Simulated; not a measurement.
# Angle-resolved view of the (001) face of hcp Mg (7-atom slab), part 2 of 2

How far below the vacuum do the levels of the (001) face of hcp Mg (7-atom slab) lie, and where along the normal do they sit?

From the literature, measured:
- Work function, clean Mg(0001) work function: 3.84 eV (clean Mg surface, quoted literature value; literature value quoted for comparison; surface orientation of the measured sample not stated explicitly). Quoted in “O adsorption and incipient oxidation of the Mg(0001) surface”, 2003, arxiv:cond-mat/0307038.
- Relaxation, expansion of first interlayer distance relative to bulk spacing: 1.7 % (clean Mg(0001), quoted literature value; literature value quoted for comparison; temperature not stated). Quoted in “O adsorption and incipient oxidation of the Mg(0001) surface”, 2003, arxiv:cond-mat/0307038.

DFT, PBEsol, plane-wave PAW, scalar-relativistic; PAW set soft_1.

So far, work function, upper face (eV): step 2 (relaxation) 3.74.

### 3. Bands by layer (continued)

A(k,E), middle over k along the path and E. Zero: Fermi level.

Ten even steps from '_' (0.00 eV⁻¹) to '@' (1.12 eV⁻¹), each cell a mean:
```
..====::--::__..__________________....==::....::::----====--
**--..##**::____....__________....____::....::....__..::++++
==--##**::__..______..........______..::--::::..__..----..++
..====::..____....________________..____==--::::--::__::==..
::==++::__..______....______......____....--::..__..==++**::
%%%%--__..__..________..::....______..__..----++++++::..::%%
@@==::..__..__..__________________..__....::::::....__..**%%
++::......__..__....__________....__..____..--......--##++%%
..::..::....__..____..........____..____....--++####++++++__
__::::..::....__....__________....____......--==--**%%--____
____--..__..__..____..........______....::__::++**::________
____::::......__..______________....__::__::::..____________
______----__....__......__......____::__..::::______________
______..::::__..::______..______..::__..--::________________
________::::::__..::::______::::..____::--__________________
__________--::..______::--::..__....--::..__________________
__________..--::::__________..__..::::::____________________
____________..--::--::______::--::::::______________________
________________--..::------::..==::________________________
__________________::==------==--____________________________
______________________......________________________________
____________________________________________________________
```
Columns: k along the path (Å⁻¹) from 0 to 3.09; rows upwards: E (eV) from -7.7 to 2.86.

Peaks of A(k,E) at the labelled points: for each region the eleven nearest the zero at most, each over 6 % of that point's highest, and the highest may be left out; weight and spread sum the levels within three half widths or 0.3 eV, so near peaks share levels. Peaks of the spectral function, the first 40 of 99 rows:

```
point  weight on  E (eV)  A (1/eV)  weight near the peak  rms spread of levels (eV)
    K      total   -0.52      19.1                     6                      0.125
    K      total   -0.26     16.68                     7                      0.189
    K      total    0.04     7.927                     4                      0.202
    K      total    0.22      8.99                     4                      0.151
    K      total    0.28     8.958                     4                      0.151
    K      total    0.46     7.502                     3                      0.104
    K      total    0.82     6.737                     1                          0
    K      total     1.6     7.872                     2                      0.049
    K      total    1.68     7.989                     2                      0.049
    K      total    2.04     7.199                     2                      0.084
    K      total     2.2     7.036                     2                      0.084
    K        top   -0.52     0.624                 0.352                       0.11
    K        top   -0.26     1.481                 0.414                      0.165
    K        top    0.04     0.653                 0.652                      0.177
    K        top     0.3       2.5                 0.852                      0.123
    K        top    0.46     2.082                  0.79                      0.099
    K        top    0.82     1.491                 0.222                          0
    K        top     1.6     1.502                 0.354                      0.049
    K        top    1.68     1.282                 0.354                      0.049
    K        top    2.04     0.594                 0.311                      0.069
    K        top     2.2      1.61                 0.311                      0.069
    K        top     2.6     1.096                 0.168                          0
    K     middle   -0.52     4.602                 0.799                      0.069
    K     middle   -0.24     0.579                 1.175                      0.255
    K     middle    0.04     2.589                 0.722                      0.123
    K     middle     0.2     1.862                 0.717                      0.117
    K     middle    0.44     0.364                 0.341                      0.077
    K     middle    0.82     0.324                 0.044                          0
    K     middle     1.6       1.4                 0.297                      0.046
    K     middle    1.68     0.954                 0.297                      0.046
    K     middle    2.04     2.071                 0.367                      0.059
    K     middle     2.2      0.53                 0.367                      0.059
    K     middle     2.6     0.562                 0.083                          0
    Γ      total   -6.78     6.589                     2                      0.143
    Γ      total    -6.5     6.601                     2                      0.143
    Γ      total   -5.98     6.496                     1                          0
    Γ      total   -5.32     6.244                     1                          0
    Γ      total   -4.48     6.183                     1                          0
    Γ      total    -3.4     6.374                     1                          0
    Γ      total    -2.2     6.399                     1                          0
```

* holds the states left over by the projection beside any projected weight of its own. The DOS by E, zero at the Fermi level; read off at these points; values in states/eV/cell:

```
E (eV)   total   Mg 3s   Mg 3p*
 -8.62       0       0        0
 -8.32       0       0        0
 -8.03       0       0        0
 -7.72       0       0        0
 -7.42       0       0        0
 -7.12  4.0e-4  4.0e-4        0
 -6.83   0.128   0.127   1.5e-4
 -6.53   0.446   0.445   9.3e-4
 -6.22   0.727   0.725  0.00200
 -5.92    1.11    1.11  0.00572
 -5.53    1.42    1.41   0.0112
 -5.22    1.18    1.16   0.0153
 -4.92    1.78    1.75   0.0290
 -4.62   0.993   0.972   0.0207
 -4.33    2.41    2.33   0.0759
 -4.03    2.06    1.97   0.0872
 -3.73    1.68    1.58   0.0938
 -3.42    1.90    1.77    0.136
 -3.12    2.31    2.09    0.224
 -2.83    2.93    2.58    0.356
 -2.52    2.35    1.97    0.376
 -2.23    1.57    1.27    0.297
 -1.93    3.17    2.36    0.809
 -1.73    4.18    3.05     1.14
 -1.62    3.38    2.41    0.969
 -1.32    2.87    1.68     1.19
 -1.02    3.15    1.49     1.66
 -0.72    3.14    1.08     2.06
 -0.42    2.99   0.981     2.01
 -0.03    3.78    1.17     2.62
  0.28    2.98   0.942     2.04
  0.57    2.91    1.16     1.75
  0.88    3.41   0.916     2.49
  1.07    4.27    1.01     3.26
  1.18    3.95   0.797     3.15
  1.48    4.13   0.760     3.37
  1.77    4.14   0.911     3.23
  1.88    4.48   0.915     3.56
  2.08    3.57   0.505     3.06
  2.17    4.08   0.544     3.53
  2.38    3.25   0.511     2.74
  2.67    4.63   0.551     4.08
```

This run's widths, added to any smearing of the DOS itself: Gaussian 0.15 eV, Lorentzian 0.05 eV plus 0.08 an eV of depth. Table of intensity by binding energy, zero at the Fermi level; values in % of the maximum within 13 eV:

```
binding energy (eV)  21.2 eV  40.8 eV  600 eV  1486.7 eV  5950 eV
               -1.0     1.51     1.53    1.45       1.43     1.42
               -0.5     2.64     2.75    2.44       2.36     2.30
                0.0     43.2     48.9    34.4       30.6     28.1
                0.5     69.1     75.7    56.7       51.7     48.3
                1.0     80.9     88.2    71.7       67.4     64.6
                1.5     75.8     76.9    73.9       73.0     72.4
                2.0     79.9     79.2    80.9       81.4     81.8
                2.5     77.0     76.7    79.6       80.4     81.0
                3.0     75.2     71.6    79.5       81.5     82.8
                3.5     67.6     65.4    71.9       73.8     75.0
                4.0     62.8     57.5    67.9       70.6     72.4
                4.5     52.7     48.2    57.2       59.5     61.0
                5.0     48.5     42.3    53.2       55.9     57.6
                5.5     37.1     31.1    41.0       43.3     44.8
                6.0     27.3     21.4    30.5       32.6     33.9
                6.5     16.0     11.7    18.1       19.5     20.5
                7.0     6.16     4.56    6.94       7.50     7.85
                7.5     2.79     2.21    3.10       3.31     3.44
                8.0     1.71     1.41    1.89       2.00     2.07
                8.5     1.20     1.01    1.32       1.39     1.44
```

Maxima picked by a test of local sharpness, so broad peaks and shoulders can be missing; peaks within 0.45 eV of a curve's cut are left out. Valence peaks, by row:

```
photon energy (eV)  binding energy (eV)  height (% of the maximum within 13 eV)  main shell  its share (%)
              21.2                 4.85                                   50.15       Mg 3s           98.9
              21.2                  4.1                                   62.99       Mg 3s          97.98
              21.2                 2.75                                   82.43       Mg 3s          93.87
              21.2                 1.75                                     100       Mg 3s          86.28
              21.2                 0.95                                   81.58       Mg 3s          67.73
              21.2                 0.15                                   67.15       Mg 3s          53.53
              40.8                 2.75                                   80.57       Mg 3s          91.51
              40.8                 1.75                                     100       Mg 3s          81.44
              40.8                  0.9                                   90.06       Mg 3s          58.66
              40.8                 0.15                                   75.28      Mg 3p*           56.1
               600                 4.85                                   54.83       Mg 3s          99.54
               600                  4.1                                   68.26       Mg 3s          99.15
               600                 2.75                                    86.2       Mg 3s          97.32
               600                 1.75                                     100       Mg 3s          93.72
               600                  1.2                                   73.89       Mg 3s          87.49
               600                 0.15                                   53.53       Mg 3s          73.32
              1487                 4.85                                   57.39       Mg 3s          99.79
              1487                  4.1                                   71.05       Mg 3s          99.61
              1487                 2.75                                   87.73       Mg 3s          98.73
              1487                 1.75                                     100       Mg 3s          96.97
              1487                 1.25                                   71.47       Mg 3s          94.13
              1487                 0.15                                   47.72       Mg 3s          85.56
              5950                 4.85                                   59.03       Mg 3s          99.94
              5950                  4.1                                   72.86       Mg 3s          99.89
              5950                 2.75                                   88.73       Mg 3s          99.63
              5950                 1.75                                     100       Mg 3s           99.1
              5950                 1.25                                   69.92       Mg 3s          98.21
              5950                 0.15                                   43.92       Mg 3s          95.32
```

The planar mean, electrostatic potential oscillates, so the rows of the table below give means over windows of 2.52 Å about each position, cut where the curve ends. Its maxima inside the range that stand out by 2 % of the span (Å: eV): 8.4: 0.941, 11.0: 0.862, 13.5: 1.05, 16.2: 1.05, 18.7: 0.862, 21.2: 0.941. Its minima: 7.1: -13.5, 9.6: -13.4, 12.2: -13.3, 14.8: -13.6, 17.5: -13.3, 20.0: -13.4, 22.5: -13.5.

From the Fermi level. The planar mean, electrostatic potential by z; means over each step:

z (Å), planar mean, electrostatic potential (eV) and a bar from the least value:
```
     1.26        3.7 ##############################
     3.78        3.7 ##############################
     6.30       -3.6 ####
     8.82       -4.6 #
    11.34       -4.8 
    13.86       -4.5 #
    16.38       -4.4 #
    18.90       -4.8 
    21.42       -4.5 #
    23.94       -0.1 #################
    26.46        3.7 ##############################
    28.98        3.7 ##############################
```

Shapes are the site's partial DOS without matrix elements, which overweights lines from ligand s bands. The intensity, Mg L2,3 by emission energy less the core level's binding energy, zero at the Fermi level; read off at these points:

emission energy less the core level's binding energy (eV), intensity, Mg L2,3 (% of the unpolarised maximum) and a bar:
```
    -8.62        1.3 
    -8.32        1.6 
    -8.12        1.9 
    -7.83        2.5 
    -7.53        3.6 #
    -7.22        5.9 ##
    -7.03        8.7 ##
    -6.72       16.0 #####
    -6.42       25.3 #######
    -6.22       31.6 #########
    -5.92       40.5 ############
    -5.62       48.1 ##############
    -5.42       52.7 ################
    -5.12       60.6 ##################
    -4.83       65.8 ####################
    -4.53       70.4 #####################
    -4.33       76.4 #######################
    -4.03       81.2 ########################
    -3.73       82.1 #########################
    -3.52       84.2 #########################
    -3.23       89.2 ###########################
    -2.92       95.1 #############################
    -2.83       96.1 #############################
    -2.73       95.8 #############################
    -2.42       88.0 ##########################
    -2.12       87.6 ##########################
    -1.82       99.7 ##############################
    -1.62       94.8 #############################
    -1.32       78.8 ########################
    -1.02       70.5 #####################
    -0.82       63.4 ###################
    -0.53       52.7 ################
    -0.23       42.3 #############
    -0.03       29.1 #########
     0.28        7.4 ##
     0.57        1.8 
     0.88        1.2 
     1.07        1.1 
     1.38        0.9
```

Window up to 2.7 eV. Shell moments, by row:

```
element  shell  occupied states an atom  centre of occupied part (eV)  rms width of occupied part (eV)  centre up to the window's top (eV)  rms width up to the window's top (eV)
     Mg     3s                    1.466                        -3.148                            1.673                                -2.4                                  2.255
     Mg    3p*                   0.5308                         -1.14                           0.9617                              0.6149                                  1.491
```

Broadened DOS, unweighted empty DOS against E, zero at the Fermi level; read off at these points:

E (eV), broadened DOS, unweighted empty DOS (states/eV/cell) and a bar:
```
    -0.93       0.00 
    -0.82       0.00 
    -0.62       0.01 
    -0.53       0.02 
    -0.33       0.21 ##
    -0.23       0.48 ####
    -0.03       1.42 ###########
     0.07       1.95 ###############
     0.17       2.39 ##################
     0.38       2.84 ######################
     0.47       2.95 ######################
     0.68       3.19 ########################
     0.78       3.35 ##########################
     0.97       3.64 ############################
     1.07       3.70 ############################
     1.18       3.70 ############################
     1.38       3.70 ############################
     1.48       3.75 #############################
     1.68       3.89 ##############################
     1.77       3.93 ##############################
     1.98       3.90 ##############################
     2.08       3.83 #############################
```

The spectra weight each projected shell by its atomic cross section (Dirac–Hartree–Slater) and angular factor, for unpolarised light with the analyser at 45° from the beam. Broadening, on top of any smearing of the DOS itself: a Gaussian of 0.15 eV and a Lorentzian of 0.05 eV plus 0.08 times the binding energy (full widths), Fermi edge at 20 K. Each atom is damped by exp[−depth/(λ cos θ)], θ = 60° from the normal, λ from the universal curve. Curves are cut 10 eV under the photon energy, above any shell that the free atom's threshold puts out of reach, or at the lower edge of the window: 8.7 eV at 21.2 eV, 8.7 eV at 40.8 eV, 8.7 eV at 600 eV, 8.7 eV at 1486.7 eV and 8.7 eV at 5950 eV. A star in tables and legends marks shells that hold the states left over by the projection (26.6 % of the filled ones), a stand-in for orbitals that the files don't project on. Dipole terms alone, which is rough above 3 keV; no background, satellites or final-state effects.

How the area divides among the shells (%):

```
 shell  21.2 eV  40.8 eV  600 eV  1486.7 eV  5950 eV
 Mg 3s     86.5     81.3    93.9       97.1     99.1
Mg 3p*     13.5     18.7     6.1        2.9      0.9
```

Cross sections used, in Mb an electron:

```
 shell  21.2 eV  40.8 eV  600 eV  1486.7 eV  5950 eV
 Mg 3s     0.12    0.085  0.0013     1.8e-4   4.8e-6
Mg 3p*    0.039    0.047  2.1e-4     1.3e-5   9.1e-8
```

Regions along c: top from 21.3 to 26.5 Å, middle from 13.5 to 16.1 Å.

States with weight above 0.08 nearest the zero at K of the zone, within the window kept, -6.8 to 3.0 eV (levels that the program groups as degenerate share a row):

```
E (eV)  weight, total  weight, top  weight, middle
 -0.52           1.00         0.03            0.25
 -0.51           1.00         0.03            0.32
 -0.50           1.00         0.03            0.18
 -0.30           1.00         0.07            0.01
 -0.26           1.00         0.10            0.01
 -0.23           1.00         0.09            0.04
  0.04           1.00         0.06            0.38
  0.21           1.00         0.18            0.24
  0.29           1.00         0.32            0.07
  0.46           1.00         0.29            0.03
```

States with weight above 0.08 nearest the zero at Γ of the zone, within the window kept, -6.8 to 3.0 eV (levels that the program groups as degenerate share a row):

```
E (eV)  weight, total  weight, top  weight, middle
 -6.50           1.00         0.10            0.02
 -5.98           1.00         0.17            0.24
 -5.31           1.00         0.21            0.05
 -4.47           1.00         0.20            0.18
 -3.40           1.00         0.17            0.11
 -2.20           1.00         0.20            0.11
 -1.18           1.00         0.21            0.12
  0.35           1.00         0.21            0.12
  1.71           1.00         0.25            0.11
  2.80           1.00         0.24            0.06
```

States with weight above 0.08 nearest the zero at M of the zone, within the window kept, -6.8 to 3.0 eV (levels that the program groups as degenerate share a row):

```
E (eV)  weight, total  weight, top  weight, middle
 -1.78           1.00         0.09            0.01
 -1.75           1.00         0.10            0.02
 -1.36           1.00         0.11            0.32
 -1.22           1.00         0.25            0.14
 -0.88           1.00         0.24            0.04
 -0.28           1.00         0.18            0.07
  0.23           1.00         0.15            0.25
  0.35           1.00         0.22            0.12
  1.24           1.00         0.17            0.11
  1.35           1.00         0.16            0.14
```

The largest force component on a free atom is 0.015 eV/Å, so the atoms are at rest for these settings too. At the Fermi level the DOS is 3.64 states/eV a cell.

### 4. Results

```
work function : 3.74 eV
```

What this shows: The Fermi level of the (001) face of hcp Mg (7-atom slab) lies 3.74 eV below the vacuum. No level with weight over 0.3 between −3.0 and 3.0 eV at the labelled points has over 36 % of its weight in the top region and under 6 % in the middle, the test used here for a surface state; levels near these limits can still be surface states of a thicker slab. Against experiment, the work function is 3.74 eV here and 3.84 eV measured (quoted in “O adsorption and incipient oxidation of the Mg(0001) surface”, 2003, arxiv:cond-mat/0307038), 0.10 eV lower in the calculation. Small or evenly spaced maxima in the DOS and spectra can be ripples of the k-mesh or the slab's few quantum-well levels.

What the underlying runs cost (PBEsol, Mg, 7 atoms, k-mesh 12×12×1, cutoff 420 eV), all on 4 threads of Arm Neoverse V2, shared host:

| run | wall time |
| --- | --- |
| relaxation of atoms | 7.3 s |
| SCF, states at listed k-points and DOS | 15 s |

[Logs are printed without paths, hosts, clocks, repeated set-up lines and the standing remarks that a program may print on its own settings, such as how far it seeks lower states.]

[Hosts, paths, dates, database ids (printed as entryN), source tags and the programs' standing remarks are cut or masked in the printed files.]

[Maps of the electrostatic potential energy from the program leave out the sawtooth potential of an applied field or a dipole correction, so their vacuum need not be flat; work functions include it.]
